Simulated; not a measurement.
Consider NiF3, space group R-3.

Symmetry: R-3, No. 148, trigonal system. Conventional cell: a = 4.753 Å, b = 4.753 Å, c = 12.965 Å, α = 90.00°, β = 90.00°, γ = 120.00°. Nearest to Ni lie 6 F at 1.81 Å. Nearest to Ni lie 6 F at 1.93 Å. F has 2 Ni at 1.81 to 1.93 Å nearest. Farther neighbours and most contacts between anions are not listed.

```
Ni F
1.0
     2.37661    1.37214    4.32175
    -2.37661    1.37214    4.32175
     0.00000   -2.74428    4.32175
Ni F
2 6
Direct
  0.00000 0.00000 0.00000
  0.50000 0.50000 0.50000
  0.61915 0.23917 0.89952
  0.89952 0.61915 0.23917
  0.23917 0.89952 0.61915
  0.38085 0.76083 0.10048
  0.10048 0.38085 0.76083
  0.76083 0.10048 0.38085
```

Method: LDA with U = 6 eV on Ni d; plane-wave spin-polarised DFT, collinear, default PAW files, self-consistent single point. Settings: cutoff 420 eV, 8×8×8 k-mesh, Fermi-Dirac occupations, smearing width 0.05 eV, search for lower states off, initial order antiferro +-, supercell matrix ([1, 0, 0], [0, 1, 0], [0, 0, 1]), start orbitals matrices of the lowest run so far, PAW set soft 2, starting moments 2 -2 0 0 0 0 0 0 μB. The run is spin-polarised. Functional: LDA with U = 6 eV on Ni d. The cell is a computed entry of a database, at its computed volume; whether it is the phase that this substance takes at low temperature was not checked, so the results belong to this structure alone. The program's own search for lower states was off in the run that this rests on.

Q: Predict the site moment.

The site moments add up to -1.90 μB, near the cell's -2.00 μB; the rest lies between the atoms. Symmetry leaves 3 kinds of site among the 8 atoms, and equivalent atoms carry values of equal size. Of the site moment by atom, the largest in size is -1.58 μB, on Ni2.

Site moment by atom:

```csv
atom,site moment (μB)
Ni1,-0.41
Ni2,-1.58
F3,0.01
F4,0.01
F5,0.01
F6,0.01
F7,0.01
F8,0.01
```

Cost of the run (SCF, LDA+U, spin-polarised, NiF3, 8 atoms, k-mesh 8×8×8, cutoff 420 eV): 12 s of wall time on 4 threads of AMD EPYC 9R14 (Zen 4), shared host.

[Logs and program files are shortened in this print: banners, set-up blocks, solver, clock and traceback lines can be left out without a mark of their own.]

[Logs are printed without paths, hosts, clocks, repeated set-up lines and the standing remarks that a program may print on its own settings, such as how far it seeks lower states.]

[Hosts, paths, dates, database ids (printed as entryN), source tags and the programs' standing remarks are cut or masked in the printed files.]

[Where a cell is said to come from a database of computed structures, the database is the Materials Project.]
